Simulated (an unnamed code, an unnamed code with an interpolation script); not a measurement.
## Settings in Wannier-interpolated G0W0: Al2HgS4 (I-4)

Wanted: errors and cost of interpolated bands of Al2HgS4 (I-4) under coarser or faulty settings.

Calculated with the unnamed code; maximally localised Wannier functions, LDA, plane waves, PAW; PAW set soft_1.

## (1) The starting structure

Symmetry: I-4, No. 82, tetragonal system. The conventional cell has a = 5.488 Å, b = 5.488 Å, c = 10.260 Å, α = 90.00°, β = 90.00°, γ = 90.00°. Nearest to Al lie 4 S at 2.27 Å. Nearest to Al lie 4 S at 2.33 Å. Hg has 4 S at 2.52 Å nearest. S has 2 Al at 2.27 to 2.33 Å and 1 Hg at 2.52 Å nearest. Farther neighbours and most contacts between anions are not listed.

Coordinates:

```cif
data_structure
_symmetry_space_group_name_H-M 'P 1'
_symmetry_Int_Tables_number 1
_cell_length_a 6.4324
_cell_length_b 6.4324
_cell_length_c 6.4324
_cell_angle_alpha 129.497
_cell_angle_beta 129.497
_cell_angle_gamma 74.212
_cell_volume 154.51
loop_
_atom_site_label
_atom_site_type_symbol
_atom_site_fract_x
_atom_site_fract_y
_atom_site_fract_z
_atom_site_occupancy
Al1 Al 0.50000 0.50000 0.00000 1
Al2 Al 0.75000 0.25000 0.50000 1
Hg3 Hg 0.00000 0.00000 0.00000 1
S4 S 0.39700 0.41700 0.54000 1
S5 S 0.58300 0.12300 0.98000 1
S6 S 0.87700 0.85700 0.46000 1
S7 S 0.14300 0.60300 0.02000 1
```

The cell and positions come from the Crystallography Open Database and are kept as given unless a step says otherwise. Spin-orbit coupling is left out unless a step names it.

## (2) Wannier model on 8×8×8

Localised functions give a small Hamiltonian that interpolates between mesh points at no cost.

The input, input.yaml:

```yaml
crystal:
  lattice:
    - [-2.744, 2.744, 5.13]
    - [2.744, -2.744, 5.13]
    - [2.744, 2.744, -5.13]
  atoms:
    - { symbol: Al, position: [0.5, 0.5, 0.0] }
    - { symbol: Al, position: [0.75, 0.25, 0.5] }
    - { symbol: Hg, position: [0.0, 0.0, 0.0] }
    - { symbol: S, position: [0.397, 0.417, 0.54] }
    - { symbol: S, position: [0.583, 0.123, 0.98] }
    - { symbol: S, position: [0.877, 0.857, 0.46] }
    - { symbol: S, position: [0.143, 0.603, 0.02] }
kpoints:
  mp_grid: { grid: [4, 4, 4] }
hamiltonian:
  xc: lda
  pseudopotentials: { kind: paw, paw: { folder: soft_1 }, xc_functional: pbe }
scf:
  occupations: { method: fixed }
  n_extra_bands: 82
output:
  wannier:
    kmesh: [8, 8, 8]
    projections:
      - { species: Al, l: s, shell: 3 }
      - { species: Al, l: p, shell: 3 }
      - { species: Hg, l: s, shell: 6 }
      - { species: Hg, l: d, shell: 5 }
      - { species: S, l: p, shell: 3 }
    minimise: true
    write_hr: true
    seedname: w
    conv_tol: 1.0e-06
    max_iter: 20000
    stability_check: false
    disentanglement:
      window: [-1.42, 15.23]
      frozen_window: [-1.42, 9.98]
      conv_tol: 1.0e-08
```

The run is started by

```bash
$ dft run input.yaml --threads 2 --pin off --max-ram 92160MiB --backend cuda --events-out ev --progress --plain --runs-dir out --devices 1 --max-vram 13GiB
```

Numbers of over 12 decimals in the logs are rounded to 6 here.

The log of the run:

```text
scf.n_extra_bands = 82 over 25 filled bands (N_el = 50.0): the run solves 107 bands
GPUs: using 1 of 1 available (devices: 1).
Engine: dft, x86_64-unknown-linux-gnu
Pseudopotentials: kind: paw
Pseudopotential: Al, paw, valence charge 3, recommended cutoff 420 eV (normal), soft_1/Al.paw
Pseudopotential: Hg, paw, valence charge 20, recommended cutoff 420 eV (normal), soft_1/Hg.paw
Pseudopotential: S, paw, valence charge 6, recommended cutoff 420 eV (normal), soft_1/S.paw
Functional definition: SPW92
  exchange = slater_x
  correlation = pw_c
device memory: the entry about to start is reckoned to put 3.3 GiB on a device that reports 40.5 GiB free (of which the cap on the GPU budget leaves the run 13.0 GiB)
GPU FFT provider: cuFFT
GPU libraries: cuBLAS 13.8.2, cuFFT 12.4.0, cuSOLVER 12.3.4
Crystal: 7 atoms, lattice volume = 154.506 Å³
Basis set: ecut = 420 eV, 3001 PW (Γ)
Bands: 107, of which v1, the nominal top of the filled ones, is band 25 counted from 1 (24 counted from 0)
Symmetry: 4 space group operations
Space group: I-4 (ITA 82), of the structure as read, at distance tolerance 5.4e-5 Å
k-points: 14 of 64 (time reversal used)
Non-local potential: Al, projectors of the file, l = 0: 2, l = 1: 2, l = 2: 1
Non-local potential: Hg, projectors of the file, l = 0: 3, l = 1: 2, l = 2: 2, l = 3: 1
Non-local potential: S, projectors of the file, l = 0: 2, l = 1: 2, l = 2: 1
PAW form: soft (Blöchl's): semilocal exchange-correlation on the pseudo side does not see the compensation charge
PAW frozen core: Al, regenerated for the run's functional, and the local potential with it (the file was generated under x = pbe(κ = 0.804, μ = 0.219515), c = pbe(β = 0.066725))
PAW frozen core: Hg, regenerated for the run's functional, and the local potential with it (the file was generated under x = pbe(κ = 0.804, μ = 0.219515), c = pbe(β = 0.066725))
PAW frozen core: S, regenerated for the run's functional, and the local potential with it (the file was generated under x = pbe(κ = 0.804, μ = 0.219515), c = pbe(β = 0.066725))
PAW one-centre angular grid: Al, 110 points (default); XC on 64 Gauss nodes
PAW one-centre angular grid: Hg, 590 points (default); XC on 64 Gauss nodes
PAW one-centre angular grid: S, 110 points (default); XC on 64 Gauss nodes
Initial density: superposition of atomic densities (chi_scale 0.1, normalization cell, long waves kept (reshape's long-wave potential 0.03 eV rms))
Initial wavefunctions: pseudopotential atomic-orbital guess
GPU buffer pool allocated for 91125 grid points (all kernels)
GPU transforms: local potential and band sums: pruned to the plane-wave sphere, on 45×45×45
Functional: x = slater, c = lda
[...]
E_local      = -4601.137211  (includes V_loc(G=0)·N_el)
  E_nonlocal   = 253.062666
  E_hartree    = 1946.702348
  E_xc         = -635.291898
  E_vxc        = -638.530089  (∫ρ·V_xc dr)
  E_paw        = -12864.103517  (= ΣΔE_a)
  E_vpaw       = -507.959615  (= ΣTr[D̂ρ^β])
  E_aug_tail   = 0.000388  (compensation charges beyond the density's cutoff)
  E_ewald      = -3177.671886
  E_core_change = 1.300369  (= ΣΔE_core)
  E_smearing   = -0.000000  (= −TS)
  E_closure    = 0.000000  (closes the sum)
  Σ components = -18033.721450   (vs F -18033.721450, Δ=0.00e0)
--- Band table (eV; the first three rows and the last of 14) ---
  k-point 0: bands = [... 21 lower, 3.4623, 4.8773, 4.9515, 4.9515, 6.9780, 8.2393, 8.6734, 10.5920, ... 78 higher]
  k-point 1: bands = [... 21 lower, 3.8534, 4.0622, 4.5724, 4.8606, 8.1613, 8.9193, 9.6439, 10.2346, ... 78 higher]
  k-point 2: bands = [... 21 lower, 4.4246, 4.4568, 4.7400, 4.8528, 7.5430, 8.7636, 9.7372, 10.0817, ... 78 higher]
  k-point 13: bands = [... 21 lower, 3.8953, 4.0031, 4.3513, 4.3513, 7.7969, 8.3623, 8.3623, 9.0581, ... 78 higher]
Wannier search: line search 1 of at most 20000: gauge-dependent spread (as the search counts it) 16.5327480 Å², largest recent change 1.4e0 Å² against conv_tol 1.0e-6 Å², 0 stops escaped
Wannier search: line search 100 of at most 20000: gauge-dependent spread (as the search counts it) 12.5539480 Å², largest recent change 3.9e-4 Å² against conv_tol 1.0e-6 Å², 0 stops escaped
Wannier search: line search 200 of at most 20000: gauge-dependent spread (as the search counts it) 12.5497475 Å², largest recent change 4.9e-6 Å² against conv_tol 1.0e-6 Å², 0 stops escaped
Wannier search: line search 300 of at most 20000: gauge-dependent spread (as the search counts it) 12.5493211 Å², largest recent change 4.9e-6 Å² against conv_tol 1.0e-6 Å², 0 stops escaped
Wannier search: line search 400 of at most 20000: gauge-dependent spread (as the search counts it) 12.5488550 Å², largest recent change 6.0e-6 Å² against conv_tol 1.0e-6 Å², 0 stops escaped
Wannier search: line search 500 of at most 20000: gauge-dependent spread (as the search counts it) 11.6085279 Å², largest recent change 3.2e-2 Å² against conv_tol 1.0e-6 Å², 0 stops escaped
Wannier search: line search 600 of at most 20000: gauge-dependent spread (as the search counts it) 6.3959409 Å², largest recent change 2.0e-2 Å² against conv_tol 1.0e-6 Å², 0 stops escaped
Wannier search: line search 700 of at most 20000: gauge-dependent spread (as the search counts it) 6.2640218 Å², largest recent change 6.1e-6 Å² against conv_tol 1.0e-6 Å², 0 stops escaped
[...]
Wannier search: line search 5400 of at most 20000: gauge-dependent spread (as the search counts it) 6.2331123 Å², largest recent change 1.4e-6 Å² against conv_tol 1.0e-6 Å², 0 stops escaped
Wannier search: line search 5500 of at most 20000: gauge-dependent spread (as the search counts it) 6.2329994 Å², largest recent change 1.5e-6 Å² against conv_tol 1.0e-6 Å², 0 stops escaped
Wannier search: line search 5600 of at most 20000: gauge-dependent spread (as the search counts it) 6.2328969 Å², largest recent change 1.3e-6 Å² against conv_tol 1.0e-6 Å², 0 stops escaped
Wannier search: line search 5700 of at most 20000: gauge-dependent spread (as the search counts it) 6.2328015 Å², largest recent change 1.1e-6 Å² against conv_tol 1.0e-6 Å², 0 stops escaped
[key lines of the parts left out:]
SCF converged after 8 iterations
Free energy (F): -18033.721450 eV
Fermi energy:    4.951471 eV
```

The job ended after 2.9 min (1 × NVIDIA H100 80GB HBM3 (shared by 6 runs) with 2 threads of AMD EPYC 7R13 (Zen 3), shared host; peak memory 2 GiB).

In the SCF lines HF is the Harris–Foulkes energy and dr2 the Hartree energy of the density residual, in eV; the loop may stop once dr2 is under the threshold and the program's other checks hold. Hψ counts applications of the Hamiltonian.

Numbers from this step:

```yaml
gauge_invariant_spread: 59.45 Å²
diagonal_spread: 0.08934 Å²
off_diagonal_spread: 6.143 Å²
total_spread: 65.69 Å²
least_projectability: 0.2404
localisation_steps: 5760
disentanglement_steps: 345
r_m_s_interpolation_error: 8.52e-4 eV
r_m_s_error_near_the_gap: 0.001222 eV
```

Near the gap the model misses directly solved bands by 1.2 meV r.m.s. and by 15 meV at most in the window tested. This tests the starting bands, not the corrections carried with them.

## (3) Wannier model on 4×4×4

Edit input.yaml of step 2 so:

```diff
@@ -23,3 +23,3 @@
   wannier:
-    kmesh: [8, 8, 8]
+    kmesh: [4, 4, 4]
     projections:
```

The log of the run:

```text
[...]
GPUs: using 1 of 1 available (devices: 1).
[...]
GPU FFT provider: cuFFT
GPU libraries: cuBLAS 13.8.2, cuFFT 12.4.0, cuSOLVER 12.3.4
Crystal: 7 atoms, lattice volume = 154.506 Å³
Basis set: ecut = 420 eV, 3001 PW (Γ)
Bands: 107, of which v1, the nominal top of the filled ones, is band 25 counted from 1 (24 counted from 0)
Symmetry: 4 space group operations
[...]
k-points: 14 of 64 (time reversal used)
[...]
GPU buffer pool allocated for 91125 grid points (all kernels)
[...]
SCF iter   1: F=—  HF=-18034.394416 eV  |F-HF|=—  |Δ(HF+E_count)|=         —  Δρ=3.41e-2  dr2=1.92e0  ethr=3.10e-3  ⟨swp⟩=4.0  Hψ=5284  notcnv=0  defer=1111
[...]
SCF iter   8: F=-18033.721450 eV  HF=-18033.721450 eV  |F-HF|=6.18e-11  |Δ(HF+E_count)|=   1.11e-8  Δρ=3.00e-6  dr2=1.59e-8  ethr=2.00e-10  ⟨swp⟩=14.5  Hψ=12841  notcnv=0
SCF 1 converged in 8 iterations: F = -18033.721450 eV  dr2 = 1.59e-8
[...]
NSCF: frozen V_eff on 14 k-points
[...]
SCF converged after 8 iterations
Free energy (F): -18033.721450 eV
[...]
Internal energy: -18033.721450 eV  (E = F + TS)
E sigma→0 (E₀):  -18033.721450 eV
Fermi energy:    4.951471 eV
[...]
--- Band table (eV; the first three rows and the last of 14) ---
  k-point 0: bands = [... 21 lower, 3.4623, 4.8773, 4.9515, 4.9515, 6.9780, 8.2393, 8.6734, 10.5920, ... 78 higher]
  k-point 1: bands = [... 21 lower, 3.8534, 4.0622, 4.5724, 4.8606, 8.1613, 8.9193, 9.6439, 10.2346, ... 78 higher]
  k-point 2: bands = [... 21 lower, 4.4246, 4.4568, 4.7400, 4.8528, 7.5430, 8.7636, 9.7372, 10.0817, ... 78 higher]
  k-point 13: bands = [... 21 lower, 3.8953, 4.0031, 4.3513, 4.3513, 7.7969, 8.3623, 8.3623, 9.0581, ... 78 higher]
[...]
```

Wall time 19 s (1 × NVIDIA H100 80GB HBM3 (shared by 6 runs) with 2 threads); peak memory 1.1 GiB.

This step gave:

| Property | Result |
| --- | --- |
| gauge-invariant spread | 51.99 Å² |
| diagonal spread | 0.06135 Å² |
| off-diagonal spread | 6.280 Å² |
| total spread | 58.33 Å² |
| least projectability | 0.2539 |
| localisation steps | 1500 |
| disentanglement steps | 109 |
| r.m.s. interpolation error | 0.006562 eV |
| r.m.s. error near the gap | 0.009390 eV |

Near the gap the model misses directly solved bands by 9.4 meV r.m.s. and by 102 meV at most in the window tested. This tests the starting bands, not the corrections carried with them.

Frozen up to 5.03 eV; above it the model need not follow the bands. The electronic bands at the labelled points (eV, zero at the valence-band top; v1 is the highest filled band, c1 the lowest empty one):

| point | v4 | v3 | v2 | v1 | c1 | c2 | c3 | c4 |
| --- | --- | --- | --- | --- | --- | --- | --- | --- |
| Γ | -1.49 | -0.07 | 0.00 | 0.00 | 2.03 | 3.29 | 3.72 | 5.68 |
| halfway | -1.10 | -0.89 | -0.38 | -0.09 | 3.21 | 3.97 | 4.69 | 5.34 |
| X | -0.53 | -0.49 | -0.21 | -0.10 | 2.59 | 3.81 | 4.79 | 5.26 |
| halfway | -0.55 | -0.50 | -0.32 | -0.19 | 2.71 | 3.91 | 4.70 | 5.28 |
| P | -0.58 | -0.51 | -0.43 | -0.27 | 2.83 | 4.03 | 4.61 | 5.30 |
| halfway | -0.94 | -0.72 | -0.41 | -0.26 | 3.35 | 4.27 | 4.64 | 5.32 |
| N | -1.16 | -0.92 | -0.61 | -0.18 | 3.93 | 4.57 | 4.78 | 5.18 |
| halfway | -1.19 | -0.91 | -0.33 | -0.07 | 3.09 | 4.02 | 4.30 | 4.85 |
| Γ | -1.49 | -0.07 | 0.00 | 0.00 | 2.03 | 3.29 | 3.72 | 5.68 |
| halfway | -1.23 | -0.68 | -0.34 | -0.34 | 2.71 | 3.66 | 4.00 | 4.33 |
| M | -1.06 | -0.95 | -0.60 | -0.60 | 2.85 | 3.41 | 3.41 | 4.11 |
| halfway | -1.19 | -0.84 | -0.64 | -0.34 | 3.14 | 3.53 | 3.68 | 4.44 |
| S | -1.29 | -1.10 | -0.38 | -0.12 | 3.69 | 3.96 | 4.33 | 5.12 |
| jump to S0 | -1.29 | -1.10 | -0.38 | -0.12 | 3.69 | 3.96 | 4.33 | 5.12 |
| halfway | -1.25 | -0.81 | -0.47 | -0.16 | 3.39 | 4.32 | 4.57 | 5.31 |
| Γ | -1.49 | -0.07 | 0.00 | 0.00 | 2.03 | 3.29 | 3.72 | 5.68 |
| jump to X | -0.53 | -0.49 | -0.21 | -0.10 | 2.59 | 3.81 | 4.79 | 5.26 |
| halfway | -0.56 | -0.50 | -0.32 | -0.09 | 2.69 | 3.87 | 4.87 | 5.27 |
| R | -0.64 | -0.52 | -0.48 | -0.15 | 2.92 | 4.01 | 4.89 | 5.17 |
| jump to G | -0.64 | -0.52 | -0.48 | -0.15 | 2.92 | 4.01 | 4.89 | 5.17 |
| halfway | -0.91 | -0.74 | -0.61 | -0.40 | 3.18 | 3.82 | 3.95 | 4.38 |
| M | -1.06 | -0.95 | -0.60 | -0.60 | 2.85 | 3.41 | 3.41 | 4.11 |

The same for Kohn-Sham, solved directly:

| point | v4 | v3 | v2 | v1 | c1 | c2 | c3 | c4 |
| --- | --- | --- | --- | --- | --- | --- | --- | --- |
| Γ | -1.49 | -0.07 | 0.00 | 0.00 | 2.03 | 3.29 | 3.72 | 5.64 |
| X | -0.53 | -0.49 | -0.21 | -0.10 | 2.59 | 3.81 | 4.79 | 5.13 |
| P | -0.58 | -0.51 | -0.43 | -0.27 | 2.83 | 4.03 | 4.61 | 5.16 |
| N | -1.16 | -0.92 | -0.61 | -0.18 | 3.93 | 4.57 | 4.78 | 5.10 |
| Γ | -1.49 | -0.07 | 0.00 | 0.00 | 2.03 | 3.29 | 3.72 | 5.64 |
| M | -1.06 | -0.95 | -0.60 | -0.60 | 2.85 | 3.41 | 3.41 | 4.11 |
| S | -1.29 | -1.10 | -0.37 | -0.12 | 3.68 | 3.97 | 4.31 | 5.02 |
| S0 | -1.29 | -1.10 | -0.37 | -0.12 | 3.68 | 3.97 | 4.31 | 5.02 |
| Γ | -1.49 | -0.07 | 0.00 | 0.00 | 2.03 | 3.29 | 3.72 | 5.64 |
| X | -0.53 | -0.49 | -0.21 | -0.10 | 2.59 | 3.81 | 4.79 | 5.13 |
| R | -0.63 | -0.52 | -0.48 | -0.15 | 2.93 | 4.02 | 4.91 | 5.17 |
| G | -0.63 | -0.52 | -0.48 | -0.15 | 2.93 | 4.02 | 4.91 | 5.17 |
| M | -1.06 | -0.95 | -0.60 | -0.60 | 2.85 | 3.41 | 3.41 | 4.11 |

## (4) A faulty Wannier input

Edit input.yaml of step 3 so:

```diff
@@ -24,8 +24,3 @@
     kmesh: [4, 4, 4]
-    projections:
-      - { species: Al, l: s, shell: 3 }
-      - { species: Al, l: p, shell: 3 }
-      - { species: Hg, l: s, shell: 6 }
-      - { species: Hg, l: d, shell: 5 }
-      - { species: S, l: p, shell: 3 }
+    projections: [{ species: S, l: p, shell: 3 }]
     minimise: true
```

The log of the run:

```text
scf.n_extra_bands = 82 over 25 filled bands (N_el = 50.0): the run solves 107 bands
GPUs: using 1 of 1 available (devices: 1).
Engine: dft, x86_64-unknown-linux-gnu
Pseudopotentials: kind: paw
Pseudopotential: Al, paw, valence charge 3, recommended cutoff 420 eV (normal), soft_1/Al.paw
Pseudopotential: Hg, paw, valence charge 20, recommended cutoff 420 eV (normal), soft_1/Hg.paw
Pseudopotential: S, paw, valence charge 6, recommended cutoff 420 eV (normal), soft_1/S.paw
Functional definition: SPW92
  exchange = slater_x
  correlation = pw_c
device memory: the entry about to start is reckoned to put 3.3 GiB on a device that reports 52.5 GiB free (of which the cap on the GPU budget leaves the run 13.0 GiB)
GPU FFT provider: cuFFT
GPU libraries: cuBLAS 13.8.2, cuFFT 12.4.0, cuSOLVER 12.3.4
Crystal: 7 atoms, lattice volume = 154.506 Å³
Basis set: ecut = 420 eV, 3001 PW (Γ)
Bands: 107, of which v1, the nominal top of the filled ones, is band 25 counted from 1 (24 counted from 0)
Symmetry: 4 space group operations
Space group: I-4 (ITA 82), of the structure as read, at distance tolerance 5.4e-5 Å
k-points: 14 of 64 (time reversal used)
Non-local potential: Al, projectors of the file, l = 0: 2, l = 1: 2, l = 2: 1
Non-local potential: Hg, projectors of the file, l = 0: 3, l = 1: 2, l = 2: 2, l = 3: 1
Non-local potential: S, projectors of the file, l = 0: 2, l = 1: 2, l = 2: 1
PAW form: soft (Blöchl's): semilocal exchange-correlation on the pseudo side does not see the compensation charge
[...]
NSCF: frozen V_eff on 16 k-points
the Wannier pass solved 16 of the 64 points of its mesh, and has the states at the others by symmetry: states obtained by the crystal's operations at points that were solved too leave a residual of 4.74e-13 eV (read by the count's bands and the next), within 1.11e-5 eV
SCF converged after 8 iterations
Free energy (F): -18033.721450 eV
Harris-Foulkes:  -18033.721450 eV  (|F-HF|=6.18e-11)
Internal energy: -18033.721450 eV  (E = F + TS)
E sigma→0 (E₀):  -18033.721450 eV
Fermi energy:    4.951471 eV
--- Per-component energies (eV) ---
  E_band       = -557.742814
  E_kinetic    = 1043.417291
  E_local      = -4601.137211  (includes V_loc(G=0)·N_el)
  E_nonlocal   = 253.062666
  E_hartree    = 1946.702348
  E_xc         = -635.291898
  E_vxc        = -638.530089  (∫ρ·V_xc dr)
  E_paw        = -12864.103517  (= ΣΔE_a)
  E_vpaw       = -507.959615  (= ΣTr[D̂ρ^β])
  E_aug_tail   = 0.000388  (compensation charges beyond the density's cutoff)
  E_ewald      = -3177.671886
  E_core_change = 1.300369  (= ΣΔE_core)
  E_smearing   = -0.000000  (= −TS)
  E_closure    = 0.000000  (closes the sum)
  Σ components = -18033.721450   (vs F -18033.721450, Δ=0.00e0)
--- Band table (eV; the first three rows and the last of 14) ---
  k-point 0: bands = [... 21 lower, 3.4623, 4.8773, 4.9515, 4.9515, 6.9780, 8.2393, 8.6734, 10.5920, ... 78 higher]
  k-point 1: bands = [... 21 lower, 3.8534, 4.0622, 4.5724, 4.8606, 8.1613, 8.9193, 9.6439, 10.2346, ... 78 higher]
  k-point 2: bands = [... 21 lower, 4.4246, 4.4568, 4.7400, 4.8528, 7.5430, 8.7636, 9.7372, 10.0817, ... 78 higher]
  k-point 13: bands = [... 21 lower, 3.8953, 4.0031, 4.3513, 4.3513, 7.7969, 8.3623, 8.3623, 9.0581, ... 78 higher]
WARN: one of the run's output files is refused, and neither it nor the files that depend on it are written in full: <dir> frozen window holds 20 > num_wann = 12 bands at ik = 0 (ik counts from 0, the k-points of the .win, .mmn and .eig files from 1)
```

Wall time 9.1 s (1 × NVIDIA H100 80GB HBM3 (shared by 6 runs) with 2 threads); peak memory 1 GiB.

The run ended with an error after its SCF cycle had converged; no result of it is taken.

The fault put into this input: trial orbitals that do not span the target bands.

## (5) G0W0: 4×4×4 mesh, 644 empty bands, screening to 150 eV, PAW set soft_1 files

Now the one-shot GW correction: screening in the RPA, then the self-energy of the levels asked for.

This step: G0W0 on LDA, plane waves, PAW; PAW set soft_1.

input.yaml, the sections that differ from step 4:

```yaml
scf:
  occupations: { method: fixed }
gw:
  n_empty_bands: 644
  ecut_chi: 150.0
  qp_bands: [v17, c6]
  screening: { model: contour_deformation }
# crystal, kpoints, hamiltonian: as in step 4
# output: removed
```

The log of the run:

```text
GPUs: using 1 of 1 available (devices: 1).
[...]
GPU FFT provider: cuFFT
GPU libraries: cuBLAS 13.8.2, cuFFT 12.4.0, cuSOLVER 12.3.4
Crystal: 7 atoms, lattice volume = 154.506 Å³
Basis set: ecut = 420 eV, 3001 PW (Γ)
Bands: 32, of which v1, the nominal top of the filled ones, is band 25 counted from 1 (24 counted from 0)
Symmetry: 4 space group operations
[...]
k-points: 14 of 64 (time reversal used)
[...]
0    16      1.7936   -18.5543     3.0208   -14.8075  0.7079     1.0535     1.0676  root
[...]
13    28      8.3623    -6.7835    -3.8142   -11.0663  0.7964     8.8336     8.8308  root
    13    29      9.0582    -7.8828    -4.1557   -12.7413  0.7812     9.7682     9.7609  root
    13    30      9.5146    -7.2517    -4.1185   -11.8794  0.7883    10.0277    10.0237  root
    13    31      9.5854    -7.3773    -4.3187   -12.3937  0.7817    10.2908    10.2830  root
[key lines of the parts left out:]
SCF converged after 8 iterations
Free energy (F): -18033.721450 eV
Fermi energy:    4.951491 eV
```

Run time: 1.7 min. Hardware: 1 × NVIDIA H100 80GB HBM3 (shared by 6 runs) with 2 threads; peak memory 2.2 GiB.

The G0W0 gap on the mesh is 3.274 eV.

(Part 1 of 2 ends here.)

[Paths, hosts, dates, memory and timing lines, banners, echoed tables and standing remarks are left out of the program output.]

[Logs are printed without paths, hosts, clocks, repeated set-up lines and the standing remarks that a program may print on its own settings, such as how far it seeks lower states.]

[Runs of the session that timed out or met a known fault of the program may be left out.]

[Hosts, paths, dates, database ids (printed as entryN), source tags and the programs' standing remarks are cut or masked in the printed files.]
